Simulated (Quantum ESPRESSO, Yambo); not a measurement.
In2O3 (R-3c), treated twice.

```
In O
1.0
     2.74350    1.58396    4.83667
    -2.74350    1.58396    4.83667
     0.00000   -3.16792    4.83667
In O
4 6
Direct
  0.35731 0.35731 0.35731
  0.14269 0.14269 0.14269
  0.64269 0.64269 0.64269
  0.85731 0.85731 0.85731
  0.54800 0.95200 0.25000
  0.25000 0.54800 0.95200
  0.95200 0.25000 0.54800
  0.45200 0.04800 0.75000
  0.75000 0.45200 0.04800
  0.04800 0.75000 0.45200
```

The cell and positions come from the Crystallography Open Database and are kept as given unless a step says otherwise. This is not the form that In2O3 usually takes at ambient conditions.

The first (Yambo, G0W0 on LDA, norm-conserving files, 4×4×4 mesh, 128 bands, screening to 68 eV, Godby-Needs plasmon pole) moved the gap on the mesh from 1.21 eV to 2.63 eV.

What gap does the second give (Yambo, one-shot COHSEX on LDA, norm-conserving files, 4×4×4 mesh, 128 bands, screening to 68 eV, static)?

3.19 eV, that is +0.56 eV from the first. The static limit lacks the factor Z and usually overshoots.

In the one-shot COHSEX run levels were corrected at 2 k points alone, so a gap called «on the mesh» is the least over those, and an edge elsewhere would be missed.

The many-body steps are scalar-relativistic: spin-orbit coupling is not in them.

Measured cost of this study's runs, whether or not they are used above (LDA, In2O3, 10 atoms, k-mesh 4×4×4, cutoff 80 Ry), on shared hosts:

| program | run | bands | screening cutoff | frequencies | hardware | wall time |
| --- | --- | --- | --- | --- | --- | --- |
| Quantum ESPRESSO's pw.x | SCF | – | – | – | 8 MPI ranks of AMD EPYC 7R43 (Zen 3) | 68 s |
| Quantum ESPRESSO's pw.x | states at fixed density | 227 | – | – | 8 MPI ranks of AMD EPYC 7R43 (Zen 3) | 65 s |

Each time is that of one step. Some steps read the files of earlier runs, which need not all be listed here.

[Paths, hosts, dates, memory and timing lines, banners, echoed tables and standing remarks are left out of the program output.]

[Logs are printed without paths, hosts, clocks, repeated set-up lines and the standing remarks that a program may print on its own settings, such as how far it seeks lower states.]

[Runs of the session that timed out or met a known fault of the program may be left out.]

[Hosts, paths, dates, database ids (printed as entryN), source tags and the programs' standing remarks are cut or masked in the printed files.]

[This study's Quantum ESPRESSO runs used version 7.5.]
